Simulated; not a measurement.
# Charge state 0 of V_Si-N_C in SiC (F-43m)

Wanted: the geometry of V_Si-N_C at charge 0 in SiC (F-43m), and the states that it brings. We take a cell of 54 host atoms with 1 site emptied and N put on another atom's site.

Main program and level: unnamed code; plane-wave PAW DFT, r2SCAN; relaxation and single points of a defect supercell.

### Step 1. Starting point

The cell holds 53 atoms: 26 Si, 26 C and 1 N. Cell: a = 9.242 Å, b = 9.242 Å, c = 9.242 Å, α = 60.0°, β = 60.0°, γ = 60.0°. It derives from SiC (space group F-43m). Nearest the centre at fractional (0.375, 0.542, 0.708): N30 at 0.94 Å, Si29 at 2.37 Å, Si25 at 2.37 Å, Si46 at 2.37 Å, C34 at 2.37 Å, C18 at 2.37 Å, C35 at 2.37 Å, C28 at 3.22 Å.

Structure file:

```xyz
53
Lattice="0.0000 6.5349 6.5349 6.5349 0.0000 6.5349 6.5349 6.5349 0.0000" Properties=species:S:1:pos:R:3 pbc="T T T"
Si    0.0000    0.0000    0.0000
C     1.0891    1.0891    1.0891
Si    2.1783    2.1783    0.0000
C     3.2674    3.2674    1.0891
Si    4.3566    4.3566    0.0000
C     5.4457    5.4457    1.0891
Si    2.1783    0.0000    2.1783
C     3.2674    1.0891    3.2674
Si    4.3566    2.1783    2.1783
C     5.4457    3.2674    3.2674
Si    6.5349    4.3566    2.1783
C     7.6240    5.4457    3.2674
Si    4.3566    0.0000    4.3566
C     5.4457    1.0891    5.4457
Si    6.5349    2.1783    4.3566
C     7.6240    3.2674    5.4457
Si    8.7132    4.3566    4.3566
C     9.8023    5.4457    5.4457
Si    0.0000    2.1783    2.1783
C     1.0891    3.2674    3.2674
Si    2.1783    4.3566    2.1783
C     3.2674    5.4457    3.2674
Si    4.3566    6.5349    2.1783
C     5.4457    7.6240    3.2674
Si    2.1783    2.1783    4.3566
C     3.2674    3.2674    5.4457
Si    4.3566    4.3566    4.3566
C     5.4457    5.4457    5.4457
Si    6.5349    6.5349    4.3566
N     7.6240    7.6240    5.4457
Si    4.3566    2.1783    6.5349
C     5.4457    3.2674    7.6240
Si    6.5349    4.3566    6.5349
C     7.6240    5.4457    7.6240
C     9.8023    7.6240    7.6240
Si    0.0000    4.3566    4.3566
C     1.0891    5.4457    5.4457
Si    2.1783    6.5349    4.3566
C     3.2674    7.6240    5.4457
Si    4.3566    8.7132    4.3566
C     5.4457    9.8023    5.4457
Si    2.1783    4.3566    6.5349
C     3.2674    5.4457    7.6240
Si    4.3566    6.5349    6.5349
C     5.4457    7.6240    7.6240
Si    6.5349    8.7132    6.5349
C     7.6240    9.8023    7.6240
Si    4.3566    4.3566    8.7132
C     5.4457    5.4457    9.8023
Si    6.5349    6.5349    8.7132
C     7.6240    7.6240    9.8023
Si    8.7132    8.7132    8.7132
C     9.8023    9.8023    9.8023
```

Known beforehand: the electronic dielectric constant, 7.06, and the static one, 10.43, computed on the host (DFPT, PBEsol, on the r2SCAN cell), and a cell off the functional's own equilibrium shifts the ionic part.

The cell's shortest repeat is 9.2 Å.

The run is spin-polarised, with the moment locked to 1 μB.

### Step 2. Relaxing the atoms, r2SCAN

Random displacements of about 0.05 Å break the site symmetry at the start, so that the relaxation can reach a distorted minimum if there is one. Forces are taken on a 2×2×2 shifted mesh. The electron count is odd, so at least one spin is unpaired; this run locks the moment at 1 μB.

q0_M1.relax/input.yaml reads:

```yaml
crystal:
  lattice:
    - [0.0, 2.17829624, 2.17829624]
    - [2.17829624, 0.0, 2.17829624]
    - [2.17829624, 2.17829624, 0.0]
  atoms:
    - { symbol: Si, position: [0.0, 0.0, 0.0] }
    - { symbol: C, position: [0.25, 0.25, 0.25] }
  supercell: [3, 3, 3]
  defects: [{ vacancy: 34 }, { substitution: { at: 29, symbol: "N" } }]
basis:
  ecutwfc: 500
  xc_grid: 2
hamiltonian:
  xc: r2scan
  pseudopotentials: { kind: paw, paw: { folder: soft_1 } }
kpoints:
  mp_grid: { grid: [2, 2, 2], shift: [0.5, 0.5, 0.5] }
magnetization:
  spin_polarized: true
  initial_magnetization: 1
  spin_locking: { lock_magnetization: hard }
scf:
  occupations: { method: fixed }
  max_iter: 60
output:
  forces: true
  charged_corrections:
    epsilon: 7.06
    static_epsilon: 10.43
    defect_position: [0.375, 0.541667, 0.708333]
relax:
  f_tol: 0.02
  max_steps: 80
  random_displacement: { amplitude: 0.05, seed: 2018 }
checkpoint:
  write: "../q0_M1.relax.run"
  compress: false
  write_wavefunctions: true
  write_every: 100000
```

Launch:

```console
$ dft run input.yaml --threads 4 --pin off --max-ram 7536MiB --backend cpu --events-out ev --progress --plain --runs-dir out
```

Numbers of over 12 decimals in the logs are rounded to 6 here.

What it wrote:

```text
[... repeated set-up lines and file paths are left out, and long positions are rounded to six places ...]
Warning: This run holds its total moment fixed (magnetization.spin_locking.lock_magnetization: hard) and mixes its density by anderson or broyden (scf.mixing.algorithm, typed or taken by auto). [...]
Engine: dft, aarch64-unknown-linux-gnu
Pseudopotentials: kind: paw
Pseudopotential: Si, paw, valence charge 4, recommended cutoff 500 eV (meta_gga), soft_1/Si.paw
Pseudopotential: C, paw, valence charge 4, recommended cutoff 500 eV (meta_gga), soft_1/C.paw
Pseudopotential: N, paw, valence charge 5, recommended cutoff 500 eV (meta_gga), soft_1/N.paw
Functional definition: r2SCAN
  parameter k0 = 0.174
  parameter k1 = 0.065
  parameter a1 = 4.9479
  exchange = r2scan_x(k0 = k0, k1 = k1, a1 = a1)
  correlation = r2scan_c
Crystal: 53 atoms, lattice volume = 558.142 Å³
Basis set: ecut = 500 eV, 14163 PW (Γ), exchange–correlation on 144×144×144 points (8 copies of the dense FFT grid, shifted against one another)
Bands: 160, of which v1, the nominal top of the filled ones, is band 107 counted from 1 (106 counted from 0)
Symmetry: 1 space group operations
k-points: 4 of 8 (time reversal used)
Non-local potential: Si, projectors of the file, l = 0: 2, l = 1: 2, l = 2: 1
Non-local potential: C, projectors of the file, l = 0: 2, l = 1: 2, l = 2: 1
Non-local potential: N, projectors of the file, l = 0: 2, l = 1: 2, l = 2: 1
PAW form: soft (Blöchl's): semilocal exchange-correlation on the pseudo side does not see the compensation charge
PAW frozen core: Si, regenerated for the run's functional (the file was generated under x = pbe(κ = 0.804, μ = 0.219515), c = pbe(β = 0.066725))
PAW frozen core: C, regenerated for the run's functional (the file was generated under x = pbe(κ = 0.804, μ = 0.219515), c = pbe(β = 0.066725))
PAW frozen core: N, regenerated for the run's functional (the file was generated under x = pbe(κ = 0.804, μ = 0.219515), c = pbe(β = 0.066725))
PAW one-centre angular grid: Si, 302 points (default); XC on 160 Gauss nodes
PAW one-centre angular grid: C, 302 points (default); XC on 219 of its mesh's 2255 points in the sphere
PAW one-centre angular grid: N, 302 points (default); XC on 160 Gauss nodes
Initial density: superposition of atomic densities (chi_scale 0.1, normalization cell, long waves kept (reshape's long-wave potential 0.26 eV rms))
Starting moments: Σ|m| = 1 μB on 53 of 53 sites
Initial wavefunctions: pseudopotential atomic-orbital guess
Functional: x = r2scan, c = r2scan; τ floored in thin density (d = 2e-4 eV/Å³)
SCF iter   1: F=—  HF=-23588.540803 eV  |F-HF|=—  |Δ(HF+E_count)|=         —  Δρ=7.29e-2 (↑7.29e-2 ↓7.23e-2)  dr2=1.57e2  dr2_τ=3.65e0  dr2_m=1.19e-1  M=1.000 μB ∫|m|=1.012 μB  β_m=1.20  ethr=3.10e-3  ⟨swp⟩=5.0  Hψ=4456  notcnv=0  defer=404
preconditioner: auto → Resta (q_TF=auto, 2.324 Å⁻¹)  ε∞=3.9  [insulator: Δε(μ)=0.000 eV  Ē_g=13.501 eV  n_scr=112 (ndim 8)  ℏωp=22.9 eV  f_vac=0.000  ε∞_Penn≈3.9]
spin=Collinear: Resta preconditioning applied to the charge; magnetization (m = ρ↑ − ρ↓) channel mixes plain (no charge-response kernel on spin).
SCF iter   2: F=—  HF=-23560.758544 eV  |F-HF|=—  |Δ(HF+E_count)|=    2.78e1  Δρ=4.25e-2 (↑4.25e-2 ↓4.25e-2)  dr2=4.73e1  dr2_τ=3.64e-1  dr2_m=9.05e-3  M=1.000 μB ∫|m|=1.118 μB  β_m=1.20  ethr=3.10e-3  ⟨swp⟩=3.0  Hψ=2262  notcnv=0  defer=410  κ⁻¹=1.0e0(r=1)
SCF iter   3: F=—  HF=-23552.499571 eV  |F-HF|=—  |Δ(HF+E_count)|=    8.26e0  Δρ=2.12e-2 (↑2.12e-2 ↓2.12e-2)  dr2=9.62e0  dr2_τ=1.11e-1  dr2_m=4.00e-3  M=1.000 μB ∫|m|=1.190 μB  β_m=1.20  ethr=3.10e-3  ⟨swp⟩=2.6  Hψ=2060  notcnv=0  defer=411  κ⁻¹=2.2e-1(r=2)
SCF iter   4: F=—  HF=-23552.214913 eV  |F-HF|=—  |Δ(HF+E_count)|=   2.85e-1  Δρ=1.16e-2 (↑1.16e-2 ↓1.14e-2)  dr2=1.78e0  dr2_τ=1.41e-2  dr2_m=1.82e-2  M=1.000 μB ∫|m|=1.397 μB  β_m=1.20  ethr=3.10e-3  ⟨swp⟩=2.1  Hψ=1825  notcnv=0  defer=407  κ⁻¹=1.3e-2(r=3)
SCF iter   5: F=—  HF=-23552.517509 eV  |F-HF|=—  |Δ(HF+E_count)|=   3.03e-1  Δρ=7.77e-3 (↑7.40e-3 ↓7.77e-3)  dr2=6.83e-1  dr2_τ=7.79e-3  dr2_m=3.63e-2  M=1.000 μB ∫|m|=2.078 μB  β_m=1.20  ethr=8.33e-4  ⟨swp⟩=3.0  Hψ=1429  notcnv=0  defer=412  κ⁻¹=5.0e-3(r=4)
SCF iter   6: F=—  HF=-23552.801996 eV  |F-HF|=—  |Δ(HF+E_count)|=   2.84e-1  Δρ=2.39e-3 (↑2.39e-3 ↓1.93e-3)  dr2=9.26e-2  dr2_τ=7.87e-4  dr2_m=4.20e-3  M=1.000 μB ∫|m|=2.850 μB  β_m=1.20  ethr=3.21e-4  ⟨swp⟩=4.4  Hψ=2009  notcnv=0  defer=412  κ⁻¹=1.4e-3(r=5)
SCF iter   7: F=—  HF=-23552.833687 eV  |F-HF|=—  |Δ(HF+E_count)|=   3.17e-2  Δρ=1.31e-3 (↑1.31e-3 ↓1.14e-3)  dr2=3.04e-2  dr2_τ=2.41e-4  dr2_m=1.12e-3  M=1.000 μB ∫|m|=2.850 μB  β_m=1.20  ethr=4.35e-5  ⟨swp⟩=2.5  Hψ=1742  notcnv=0  defer=412  κ⁻¹=1.9e-4(r=6)
SCF iter   8: F=—  HF=-23552.855690 eV  |F-HF|=—  |Δ(HF+E_count)|=   2.20e-2  Δρ=6.15e-4 (↑5.56e-4 ↓6.15e-4)  dr2=4.16e-3  dr2_τ=4.99e-5  dr2_m=2.68e-4  M=1.000 μB ∫|m|=2.788 μB  β_m=1.20  ethr=1.43e-5  ⟨swp⟩=3.8  Hψ=1795  notcnv=0  defer=412  κ⁻¹=2.6e-5(r=7)
SCF iter   9: F=—  HF=-23552.858665 eV  |F-HF|=—  |Δ(HF+E_count)|=   2.98e-3  Δρ=3.63e-4 (↑3.51e-4 ↓3.63e-4)  dr2=1.72e-3  dr2_τ=1.61e-5  dr2_m=5.56e-5  M=1.000 μB ∫|m|=2.800 μB  β_m=1.20  ethr=1.95e-6  ⟨swp⟩=2.5  Hψ=1797  notcnv=0  defer=412  κ⁻¹=8.1e-6(r=8)
SCF iter  10: F=—  HF=-23552.859429 eV  |F-HF|=—  |Δ(HF+E_count)|=   7.63e-4  Δρ=1.04e-4 (↑1.04e-4 ↓1.00e-4)  dr2=1.85e-4  dr2_τ=1.23e-6  dr2_m=1.23e-5  M=1.000 μB ∫|m|=2.815 μB  β_m=1.20  ethr=8.09e-7  ⟨swp⟩=2.5  Hψ=1808  notcnv=0  defer=412  κ⁻¹=3.7e-6(r=8)
SCF iter  11: F=—  HF=-23552.859499 eV  |F-HF|=—  |Δ(HF+E_count)|=   7.08e-5  Δρ=3.84e-5 (↑3.74e-5 ↓3.84e-5)  dr2=2.86e-5  dr2_τ=2.43e-7  dr2_m=7.24e-7  M=1.000 μB ∫|m|=2.811 μB  β_m=1.20  ethr=8.67e-8  ⟨swp⟩=2.0  Hψ=1855  notcnv=0  defer=412  κ⁻¹=3.0e-6(r=8)
SCF iter  12: F=—  HF=-23552.859530 eV  |F-HF|=—  |Δ(HF+E_count)|=   3.10e-5  Δρ=2.33e-5 (↑2.29e-5 ↓2.33e-5)  dr2=9.44e-6  dr2_τ=7.89e-8  dr2_m=6.75e-8  M=1.000 μB ∫|m|=2.810 μB  β_m=1.20  ethr=4.69e-9  ⟨swp⟩=4.0  Hψ=3475  notcnv=0  κ⁻¹=5.1e-6(r=8)
SCF iter  13: F=-23552.859553 eV  HF=-23552.859550 eV  |F-HF|=3.06e-6  |Δ(HF+E_count)|=   1.91e-5  Δρ=1.10e-5 (↑1.10e-5 ↓1.06e-5)  dr2=1.80e-6  dr2_τ=1.79e-8  dr2_m=4.26e-8  M=1.000 μB ∫|m|=2.809 μB  ethr=4.43e-9  ⟨swp⟩=4.0  Hψ=3152  notcnv=0
SCF 1 converged in 13 iterations: F = -23552.859553 eV  dr2 = 1.80e-6
  greatest PAW one-centre occupation: 0.801 electrons in one spin orbital (limit 2), on the N atom at site 29 (counted from 0), in its partial waves of l = 0
relax step   1: F+E_penalty+E_count = -23552.85955267 eV  Δ(F+E_penalty+E_count) = +0.000e0 eV  max|allowed force component| = 2.280e0 eV/Å  Δτ_max = 0.0000 Å  (13 SCF iters, dr2 threshold 1.00e-5 eV, accepted)
[... the SCF cycles and remarks between the steps are left out from here to the last step ...]
relax step   2: F+E_penalty+E_count = -23554.86864769 eV  Δ(F+E_penalty+E_count) = -2.009e0 eV  max|allowed force component| = 1.599e0 eV/Å  Δτ_max = 0.1965 Å  (8 SCF iters, dr2 threshold 1.00e-4 eV, accepted)
relax step   3: F+E_penalty+E_count = -23555.48990317 eV  Δ(F+E_penalty+E_count) = -6.213e-1 eV  max|allowed force component| = 3.945e-1 eV/Å  Δτ_max = 0.0703 Å  (7 SCF iters, dr2 threshold 1.00e-4 eV, accepted)
relax step   4: F+E_penalty+E_count = -23555.50515696 eV  Δ(F+E_penalty+E_count) = -1.525e-2 eV  max|allowed force component| = 4.923e-2 eV/Å  Δτ_max = 0.0240 Å  (6 SCF iters, dr2 threshold 9.73e-6 eV, accepted)
SCF iter   1: F=—  HF=-23555.506183 eV  |F-HF|=—  |Δ(HF+E_count)|=         —  Δρ=1.69e-4 (↑1.69e-4 ↓1.58e-4)  dr2=5.38e-4  dr2_τ=4.29e-4  dr2_m=1.46e-5  M=1.000 μB ∫|m|=2.821 μB  β_m=1.20  ethr=2.38e-6  ⟨swp⟩=5.0  Hψ=2586  notcnv=0  defer=412
SCF iter   2: F=—  HF=-23555.506317 eV  |F-HF|=—  |Δ(HF+E_count)|=   1.34e-4  Δρ=1.14e-4 (↑1.13e-4 ↓1.14e-4)  dr2=2.50e-4  dr2_τ=1.06e-6  dr2_m=2.96e-7  M=1.000 μB ∫|m|=2.821 μB  β_m=1.20  ethr=2.53e-7  ⟨swp⟩=2.0  Hψ=2208  notcnv=0  defer=412  κ⁻¹=1.0e0(r=1)
SCF iter   3: F=—  HF=-23555.506288 eV  |F-HF|=—  |Δ(HF+E_count)|=   2.90e-5  Δρ=6.42e-5 (↑6.42e-5 ↓6.36e-5)  dr2=6.79e-5  dr2_τ=3.09e-7  dr2_m=8.50e-8  M=1.000 μB ∫|m|=2.821 μB  β_m=1.20  ethr=1.17e-7  ⟨swp⟩=2.4  Hψ=1482  notcnv=0  defer=408  κ⁻¹=1.1e-1(r=2)
SCF iter   4: F=—  HF=-23555.506040 eV  |F-HF|=—  |Δ(HF+E_count)|=   2.48e-4  Δρ=2.20e-5 (↑2.17e-5 ↓2.20e-5)  dr2=7.53e-6  dr2_τ=5.12e-8  dr2_m=3.05e-8  M=1.000 μB ∫|m|=2.821 μB  β_m=1.20  ethr=3.19e-8  ⟨swp⟩=2.0  Hψ=1758  notcnv=0  defer=379  κ⁻¹=5.0e-3(r=3)
SCF iter   5: F=—  HF=-23555.506040 eV  |F-HF|=—  |Δ(HF+E_count)|=   2.59e-7  Δρ=8.98e-6 (↑8.98e-6 ↓8.83e-6)  dr2=1.34e-6  dr2_τ=8.18e-9  dr2_m=1.93e-8  M=1.000 μB ∫|m|=2.821 μB  β_m=1.20  ethr=3.54e-9  ⟨swp⟩=2.0  Hψ=1756  notcnv=0  defer=379  κ⁻¹=1.2e-3(r=4)
SCF iter   6: F=—  HF=-23555.506041 eV  |F-HF|=—  |Δ(HF+E_count)|=   2.29e-7  Δρ=4.11e-6 (↑4.11e-6 ↓4.00e-6)  dr2=2.76e-7  dr2_τ=2.35e-9  dr2_m=4.26e-9  M=1.000 μB ∫|m|=2.821 μB  β_m=1.20  ethr=6.29e-10  ⟨swp⟩=2.1  Hψ=1758  notcnv=0  defer=379  κ⁻¹=3.5e-4(r=5)
SCF iter   7: F=-23555.506041 eV  HF=-23555.506041 eV  |F-HF|=1.03e-8  |Δ(HF+E_count)|=   7.38e-8  Δρ=1.57e-6 (↑1.53e-6 ↓1.57e-6)  dr2=3.78e-8  dr2_τ=3.31e-10  dr2_m=4.67e-10  M=1.000 μB ∫|m|=2.821 μB  ethr=4.69e-11  ⟨swp⟩=4.0  Hψ=3650  notcnv=0
SCF 5 converged in 7 iterations: F = -23555.506041 eV  dr2 = 3.78e-8
relax step   5: F+E_penalty+E_count = -23555.50604058 eV  Δ(F+E_penalty+E_count) = -8.836e-4 eV  max|allowed force component| = 6.057e-3 eV/Å  Δτ_max = 0.0087 Å  (7 SCF iters, accepted)
NSCF: frozen V_eff on 4 k-points
the band table was solved once a step of the walk had ended and its energy, with any forces and stress, was formed, with the checks that follow a solve (7729 applications of the Hamiltonian). They found nothing against the state; [...]
iter 1 solved again at ethr=1.77e-11 eV; its pass at ethr=3.10e-3 eV (dr2=3.78e-8 eV) is discarded
SCF iter   1: F=—  HF=-23555.506041 eV  |F-HF|=—  |Δ(HF+E_count)|=         —  Δρ=1.57e-6 (↑1.53e-6 ↓1.57e-6)  dr2=3.78e-8  dr2_τ=3.32e-10  dr2_m=4.68e-10  M=1.000 μB ∫|m|=2.821 μB  β_m=1.20  ethr=1.77e-11  ⟨swp⟩=1.0  Hψ=3552  notcnv=0
SCF iter   2: F=-23555.506041 eV  HF=-23555.506041 eV  |F-HF|=8.11e-9  |Δ(HF+E_count)|=   8.29e-9  Δρ=1.12e-6 (↑1.12e-6 ↓1.12e-6)  dr2=1.96e-8  dr2_τ=1.60e-10  dr2_m=1.83e-11  M=1.000 μB ∫|m|=2.821 μB  ethr=1.77e-11  ⟨swp⟩=3.0  Hψ=2739  notcnv=0
SCF 6 converged in 2 iterations: F = -23555.506041 eV  dr2 = 1.96e-8
NSCF: frozen V_eff on 4 k-points
the band table was solved once a step of the walk had ended and its energy, with any forces and stress, was formed, with the checks that follow a solve (4834 applications of the Hamiltonian). They found nothing against the state; [...]
SCF converged after 2 iterations
Stability not checked: this state was not tested for a lower state beside it, because the mixer in use, unlike msr1, does not test its closes by its own steps (another_mixer; see scf.mixing.algorithm and scf.lower_state_search)
Magnetization: 1.0000 μB (107.0000 up, 106.0000 down)
Absolute magnetization: 2.8292 μB (∫|ρ↑−ρ↓|, with the PAW one-centre terms)
Spin contamination: 0.7720 ħ² per cell (⟨S²⟩ above its minimum at these occupations)
Per-site moments (μB) at R_I (Å): [(-0.000159849, 0.778178), (0.00209924, 0.778144), (-9.157872531230651e-6, 0.778144), [... 50 left out ...]
Free energy (F): -23555.506041 eV
Harris-Foulkes:  -23555.506041 eV  (|F-HF|=8.11e-9)
Internal energy: -23555.506041 eV  (E = F + TS)
E sigma→0 (E₀):  -23555.506041 eV
Fermi energy:    9.091492 (↑ 9.091492, ↓ 9.066550) eV
--- Per-component energies (eV) ---
  E_band       = 589.243645
  E_kinetic    = 3600.585888
  E_local      = -2896.919784  (includes V_loc(G=0)·N_el)
  E_nonlocal   = 1180.256510
  E_hartree    = 982.042336
  E_xc         = -2692.873703
  E_vxc        = -3140.959359  (∫ρ·V_xc dr)
  E_paw        = -16247.692290  (= ΣΔE_a)
  E_vpaw       = -264.932769  (= ΣTr[D̂ρ^β])
  E_aug_tail   = 0.000368  (compensation charges beyond the density's cutoff)
  E_vtau       = 147.128432  (kinetic-family band-sum trace: ∫τ·v_τ [+ j·A + Jᵃ·Aᵃ] dr)
  E_ewald      = -7478.244420
  E_core_change = -2.660946  (= ΣΔE_core)
  E_smearing   = -0.000000  (= −TS)
  E_closure    = -0.000000  (closes the sum)
  Σ components = -23555.506041   (vs F -23555.506041, Δ=0.00e0)
--- Forces (eV/Å), atoms counted from 1 ---
  atom   1  Si    -0.00076857     0.00146135     0.00117932
  atom   2  C     -0.00178222    -0.00063867    -0.00009386
  [... 10 atoms left out ...]
  atom  13  Si    -0.00310024     0.00027214     0.00060884
  [... 4 atoms left out ...]
  atom  18  C      0.00233592     0.00231059    -0.00099533
  [... 6 atoms left out ...]
  atom  25  Si    -0.00449695    -0.00120648     0.00114382
  [... 3 atoms left out ...]
  atom  29  Si    -0.00293424    -0.00133125    -0.00440511
  atom  30  N      0.00604989    -0.00225150     0.00242629
  atom  31  Si    -0.00011954     0.00065874     0.00288930
  [... 2 atoms left out ...]
  atom  34  C     -0.00200591     0.00164029     0.00082462
  atom  35  C      0.00073964     0.00268417    -0.00003518
  [... 10 atoms left out ...]
  atom  46  Si    -0.00164869     0.00206826     0.00029705
  [... 5 atoms left out ...]
  atom  52  Si    -0.00046704    -0.00289273     0.00032652
  [... 1 atom left out ...]
  max |Σ_I F_I| component: 2.59e-3 eV/Å
--- Band table (eV; the first three rows and the last of 8) ---
  k-point 0 ↑: bands = ["-7.7698", "-6.7836", "-5.8601", "-5.2841", [... 152 left out ...] "17.9081", "17.9211", "17.9964", "18.0055"]
  k-point 1 ↑: bands = ["-7.7267", "-6.5621", "-6.2164", "-5.8540", [... 152 left out ...] "17.6305", "17.6641", "17.6972", "17.8187"]
  [... further k-points left out ...]
--- Relaxed structure (5 steps of the walk, 5 accepted, 0 SCFs on fresh bases) ---
  F+E_penalty+E_count = -23555.50604058 eV   max|allowed force component| = 6.057e-3 eV/Å
  atoms:
    - { symbol: Si, position: [0.000543, 0.000497, -0.000789] }
    - { symbol: C, position: [0.083929, 0.083545, 0.082904] }
    [... 10 atoms left out ...]
    - { symbol: Si, position: [0.002493, 0.666278, -0.000453] }
    [... 4 atoms left out ...]
    - { symbol: C, position: [0.058091, 0.760744, 0.756911] }
    [... 6 atoms left out ...]
    - { symbol: Si, position: [0.336781, 0.333579, -0.006292] }
    [... 3 atoms left out ...]
    - { symbol: Si, position: [0.336701, 0.333658, 0.669324] }
    - { symbol: N, position: [0.425924, 0.390637, 0.758439] }
    - { symbol: Si, position: [0.332471, 0.666191, -0.000433] }
    [... 2 atoms left out ...]
    - { symbol: C, position: [0.424461, 0.760759, 0.391148] }
    - { symbol: C, position: [0.425189, 0.760751, 0.757022] }
    [... 10 atoms left out ...]
    - { symbol: Si, position: [0.661185, 0.333703, 0.669318] }
    [... 5 atoms left out ...]
    - { symbol: Si, position: [0.667592, 0.666572, 0.665215] }
    [... 1 atom left out ...]
```

Wall time 4 min (4 threads of Arm Neoverse V2, shared host); peak memory 3.2 GiB.

Relaxation path:

```
step  energy less that of the first step (eV)  largest force component (eV/Å)
   1                                   0.0000                          2.2803
   2                                  -2.0091                          1.5986
   3                                  -2.6304                          0.3945
   4                                  -2.6456                          0.0492
   5                                  -2.6465                          0.0061
```

The atoms that moved most (Å, from the sites as typed, ahead of the random displacement, the mean shift of all atoms taken out):

```
atom      dx      dy      dz  length
 N30  -0.116   0.117  -0.116   0.201
 C35   0.115   0.103   0.119   0.195
 C18   0.114  -0.119  -0.101   0.194
 C34  -0.097  -0.115   0.115   0.189
Si29   0.019   0.040   0.017   0.048
Si46   0.019  -0.018  -0.040   0.048
Si25  -0.040  -0.018   0.018   0.047
Si21   0.020  -0.010   0.010   0.025
```

The largest force component ends at 0.0061 eV/Å, within the tolerance of 0.02 eV/Å. The energy fell by 2.65 eV, counted from the randomly displaced start.

The atoms nearest to the centre after the run:

```
atom  distance (Å)
 N30         1.140
Si29         2.335
Si25         2.335
Si46         2.340
 C18         2.558
 C34         2.560
 C35         2.564
  C8         3.194
 C12         3.195
 C28         3.198
 C26         3.199
 C45         3.202
 C47         3.203
Si13         3.208
Si31         3.211
Si33         3.213
```

(Continued in part 2 of 2.)

[Logs are printed without paths, hosts, clocks, repeated set-up lines and the standing remarks that a program may print on its own settings, such as how far it seeks lower states.]

[Hosts, paths, dates, database ids (printed as entryN), source tags and the programs' standing remarks are cut or masked in the printed files.]

[A defect's name tells the site on which it was built; relaxed atoms can leave that site.]

[For some hosts the program warned that the k-mesh of the response run may be too coarse for force constants and the static dielectric constant; such warnings are not shown here.]
